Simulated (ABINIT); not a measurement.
# TlCl (Pm-3m): G0W0 with ABINIT, start to end

Wanted: ground state, empty states, screening and self-energy for TlCl (Pm-3m).

Calculated with ABINIT 10.8.3; PBE and many-body steps on it, plane waves.

The database entry behind the starting cell differs from later determinations by our own check (0.1 to 0.3 % short, probably kX units), so it need not match the best structure at ambient conditions.

## Step 1: Set-up

It takes space group Pm-3m (No. 221, cubic). Conventional cell: a = 3.834 Å, b = 3.834 Å, c = 3.834 Å, α = 90.00°, β = 90.00°, γ = 90.00°. Nearest to Tl lie 8 Cl at 3.32 Å. Nearest to Cl lie 8 Tl at 3.32 Å. Farther neighbours and most contacts between anions are not listed.

The cell and positions come from the Crystallography Open Database and are kept as given unless a step says otherwise. Spin-orbit coupling is left out unless a step names it.

## Step 2: Ground state

This step: ABINIT 10.8.3; DFT, PBE, plane waves, norm-conserving pseudopotentials.

The ground-state density comes first.

run.abi reads:

```
acell 3*1.0 Angstrom
rprim 
  3.834000000000 0.000000000000 0.000000000000
  0.000000000000 3.834000000000 0.000000000000
  0.000000000000 0.000000000000 3.834000000000
ntypat 2
znucl 81 17
natom 2
typat 1 2
xred 
  0.000000000000 0.000000000000 0.000000000000
  0.500000000000 0.500000000000 0.500000000000
pp_dirpath "pseudos"
pseudos "Tl.upf, Cl.upf"
ecut 34
ngkpt 6 6 6
nshiftk 1
shiftk 0 0 0
kptopt 1
chksymbreak 0
nband 19
occopt 1
tolvrs 1e-10
nstep 60
prtwf 0
optforces 0
optstress 0
indata_prefix "in"
outdata_prefix "out"
tmpdata_prefix "tmp"
```

The run is started by

```
$ OMP_NUM_THREADS=1 mpirun -n 8 abinit run.abi > log
```

Numbers of over 12 decimals in the logs are rounded to 6 here.

The program printed:

```text
.Version 10.8.3 of ABINIT. v10.8.2 released Aug 2026.

 Symmetries : space group Pm -3 m (#221); Bravais cP (primitive cubic)
================================================================================
 Values of the parameters that define the memory need of the present run
     intxc =       0    ionmov =       0      iscf =       7    lmnmax =       7
     lnmax =       7     mgfft =      40  mpssoang =       4    mqgrid =    3001
     natom =       2  nloc_mem =       1    nspden =       1   nspinor =       1
    nsppol =       1      nsym =      48    n1xccc =    2501    ntypat =       2
    occopt =       1   xclevel =       2
-    mband =          19        mffmem =           1         mkmem =           3
       mpw =        3635          nfft =       64000          nkpt =          20
================================================================================
  Rough estimation (10% accuracy) of disk space for files :
================================================================================

--------------------------------------------------------------------------------
------------- Echo of variables that govern the present computation ------------
--------------------------------------------------------------------------------
 -outvars: echo values of preprocessed input variables --------
            acell      1.8897261259E+00  1.8897261259E+00  1.8897261259E+00 Bohr

      chksymbreak           0
             ecut      3.40000000E+01 Hartree
-          fftalg         312

              ixc     -101130
              kpt      0.00000000E+00  0.00000000E+00  0.00000000E+00
                       1.66666667E-01  0.00000000E+00  0.00000000E+00
                       3.33333333E-01  0.00000000E+00  0.00000000E+00
                       5.00000000E-01  0.00000000E+00  0.00000000E+00
                       1.66666667E-01  1.66666667E-01  0.00000000E+00
                       3.33333333E-01  1.66666667E-01  0.00000000E+00
                       5.00000000E-01  1.66666667E-01  0.00000000E+00
                       3.33333333E-01  3.33333333E-01  0.00000000E+00
                       5.00000000E-01  3.33333333E-01  0.00000000E+00
   [... 9 further rows ...]
                       5.00000000E-01  5.00000000E-01  3.33333333E-01
                       5.00000000E-01  5.00000000E-01  5.00000000E-01
         kptrlatt        6    0    0      0    6    0      0    0    6
          kptrlen      4.34712598E+01
P           mkmem           3
            natom           2
            nband          19
            ngfft          40      40      40
             nkpt          20
            nstep          60
             nsym          48
           ntypat           2
              occ      2.000000  2.000000  2.000000  2.000000  2.000000  2.000000
                       2.000000  2.000000  2.000000  2.000000  2.000000  2.000000
                       2.000000  2.000000  0.000000  0.000000  0.000000  0.000000
                       0.000000
        optforces           0
        optstress           0
            prtwf           0
            rprim      3.8340000000E+00  0.0000000000E+00  0.0000000000E+00
[...]
spgroup         221

           tolvrs      1.00000000E-10

             xred      0.0000000000E+00  0.0000000000E+00  0.0000000000E+00
[...]
znucl       81.00000   17.00000

================================================================================

 chkinp: Checking input parameters for consistency.

================================================================================
== DATASET  1 ==================================================================
-   mpi_nproc: 8, omp_nthreads: 1 (-1 if OMP is not activated)

--- !DatasetInfo
iteration_state: {dtset: 1, }
dimensions: {natom: 2, nkpt: 20, mband: 19, nsppol: 1, nspinor: 1, nspden: 1, mpw: 3635, }
cutoff_energies: {ecut:  34.0, pawecutdg:  -1.0, }
electrons: {nelect:   2.80000000E+01, charge:   0.00000000E+00, occopt:   1.00000000E+00, tsmear:   1.00000000E-02, }

 Real(R)+Recip(G) space primitive vectors, cartesian coordinates (Bohr,Bohr^-1):
 R(1)=  7.2452100  0.0000000  0.0000000  G(1)=  0.1380222  0.0000000  0.0000000
 R(2)=  0.0000000  7.2452100  0.0000000  G(2)=  0.0000000  0.1380222  0.0000000
 R(3)=  0.0000000  0.0000000  7.2452100  G(3)=  0.0000000  0.0000000  0.1380222
 Unit cell volume ucvol=  3.8032330E+02 bohr^3
 Angles (23,13,12)=  9.00000000E+01  9.00000000E+01  9.00000000E+01 degrees

 getcut: wavevector=  0.0000  0.0000  0.0000  ngfft=  40  40  40
         ecut(hartree)=     34.000   => boxcut(ratio)=   2.10332

--- Pseudopotential description ------------------------------------------------
- Tl Generated using ONCVPSP code by D. R. Hamann
- 81.00000  21.00000  220201                  znucl, zion, pspdat
12 -101130 3 -1 2026                          pspcod,pspxc,lmax,lloc,mmax
     nproj     2     2     2     1
  pspatm : epsatm=   25.91746799
         --- l  ekb(1:nproj) -->
[...]
3    7.670230
 pspatm: atomic psp has been read  and splines computed

- Cl Generated using ONCVPSP code by D. R. Hamann
- 17.00000   7.00000  171031                  znucl, zion, pspdat
12 -101130 2 -1 1028                          pspcod,pspxc,lmax,lloc,mmax
     nproj     2     2     2     0
  pspatm : epsatm=    9.12776517
         --- l  ekb(1:nproj) -->
[...]
pspatm: atomic psp has been read  and splines computed

   9.81266528E+02                                ecore*ucvol(ha*bohr**3)
--------------------------------------------------------------------------------

_setup2: Arith. and geom. avg. npw (full set) are    3603.218    3603.190

================================================================================

--- !BeginCycle
iteration_state: {dtset: 1, }
solver: {iscf: 7, nstep: 60, nline: 4, wfoptalg: 0, }
tolerances: {tolvrs: 1.00E-10, }

     iter   Etot(hartree)      deltaE(h)  residm     vres2
 ETOT  1  -207.34824375950    -2.073E+02 1.997E-01 1.693E+02
 ETOT  2  -207.52225097145    -1.740E-01 1.014E-02 2.097E+01
 ETOT  3  -207.52734643875    -5.095E-03 1.095E-03 5.510E-01
 ETOT  4  -207.52740159514    -5.516E-05 4.386E-04 3.911E-02
 ETOT  5  -207.52740444130    -2.846E-06 3.905E-04 1.461E-03
 ETOT  6  -207.52740489636    -4.551E-07 5.673E-04 1.453E-04
 ETOT  7  -207.52740492022    -2.387E-08 5.594E-04 3.857E-07
 ETOT  8  -207.52740492026    -3.368E-11 1.352E-03 1.887E-08
 ETOT  9  -207.52740492027    -1.285E-11 4.966E-04 2.102E-10
 ETOT 10  -207.52740492027     2.558E-13 1.028E-03 6.485E-12

 At SCF step   10       vres2   =  6.48E-12 < tolvrs=  1.00E-10 =>converged.

--- !ResultsGS
iteration_state: {dtset: 1, }
comment   : Summary of ground state results
lattice_vectors:
- [  7.2452100,   0.0000000,   0.0000000, ]
- [  0.0000000,   7.2452100,   0.0000000, ]
- [  0.0000000,   0.0000000,   7.2452100, ]
lattice_lengths: [   7.24521,    7.24521,    7.24521, ]
lattice_angles: [ 90.000,  90.000,  90.000, ] # degrees, (23, 13, 12)
lattice_volume:   3.8032330E+02
convergence: {deltae:  2.558E-13, res2:  6.485E-12, residm:  1.028E-03, diffor:  0.000E+00, }
etotal    :  -2.07527405E+02
entropy   :   0.00000000E+00
fermie    :   1.51674752E-01
cartesian_stress_tensor: null
pressure_GPa: null
xred      :
- [  0.0000E+00,   0.0000E+00,   0.0000E+00, Tl]
- [  5.0000E-01,   5.0000E-01,   5.0000E-01, Cl]
cartesian_forces: null
force_length_stats: {min: null, max: null, mean: null, }

 Integrated electronic density in atomic spheres:
 ------------------------------------------------
 Atom  Sphere_radius  Integrated_density
    1        2.00000         17.30443292
    2        2.00000          5.01227145
================================================================================

 ----iterations are completed or convergence reached----

 Mean square residual over all n,k,spin=   39.897E-07; max=  10.285E-04
 reduced coordinates (array xred) for    2 atoms
       0.000000000000      0.000000000000      0.000000000000
       0.500000000000      0.500000000000      0.500000000000
 rms dE/dt=  0.0000E+00; max dE/dt=  0.0000E+00; dE/dt below (all hartree)
    1       0.000000000000      0.000000000000      0.000000000000
    2       0.000000000000      0.000000000000      0.000000000000

 cartesian coordinates (angstrom) at end:
    1      0.000000     0.000000     0.000000
    2      1.917000     1.917000     1.917000
 length scales=  1.889726125908  1.889726125908  1.889726125908 bohr
              =  1.000000000000  1.000000000000  1.000000000000 angstroms
 prteigrs : about to open file out_EIG
 Fermi (or HOMO) energy (hartree) =   0.15167   Average Vxc (hartree)=  -0.34691
 Eigenvalues (hartree) for nkpt=  20  k points:
 kpt#   1, nband= 19, wtk=  0.00463, kpt=  0.0000  0.0000  0.0000 (reduced coord)
  -4.45095   -2.43378   -2.43378   -2.43378   -0.35479   -0.21379   -0.21379   -0.20482
  -0.20482   -0.20482   -0.01582    0.09556    0.09556    0.09556    0.43826    0.43826
   0.43905    0.43905    0.43905
 prteigrs : prtvol=0 or 1, do not print more k-points.

--- !EnergyTerms
iteration_state     : {dtset: 1, }
comment             : Components of total free energy in Hartree
kinetic             :  5.87672399789317E+01
hartree             :  5.88722385028184E+01
xc                  : -3.88935656787647E+01
Ewald energy        : -1.12215170271148E+02
psp_core            :  2.58008525867890E+00
local_psp           : -1.92749954901235E+02
non_local_psp       :  1.61117221904496E+01
total_energy        : -2.07527404920270E+02
total_energy_eV     : -5.64710837191155E+03
band_energy         : -2.57240271554878E+01

== END DATASET(S) ==============================================================
================================================================================

 -outvars: echo values of variables after computation  --------
           etotal     -2.0752740492E+02
            nband          19
             nkpt          20
          spgroup         221
 [... the other variables as echoed above ...]

 Calculation completed.
```

Wall time 7.8 s (8 MPI ranks of Arm Neoverse V2, shared host); peak memory 0.55 GiB; 61 s of CPU time.

This step gave:

```
total energy               : -5647.1084 eV
gap                        : 2.082 eV
k of the valence top       : 0.5, 0, 0
k of the conduction bottom : 0.5, 0, 0
least direct gap           : 2.082 eV
```

The gap is direct, at (0.500, 0.000, 0.000).

(Part 1 of 3 ends here.)

[Paths, hosts, dates, memory and timing lines, banners, echoed tables and standing remarks are left out of the program output.]

[Logs are printed without paths, hosts, clocks, repeated set-up lines and the standing remarks that a program may print on its own settings, such as how far it seeks lower states.]

[Runs of the session that timed out or met a known fault of the program may be left out.]

[Hosts, paths, dates, database ids (printed as entryN), source tags and the programs' standing remarks are cut or masked in the printed files.]

[G0W0 gaps are taken among the corrected bands and points alone; a level outside them can change the order at an edge.]

[Where the unnamed code stands beside ABINIT at settings called matched, ABINIT's density can come from a denser mesh and the files from another edition; pairs whose starting gaps differed by over 0.03 eV were left out, so agreement reads better than it is.]
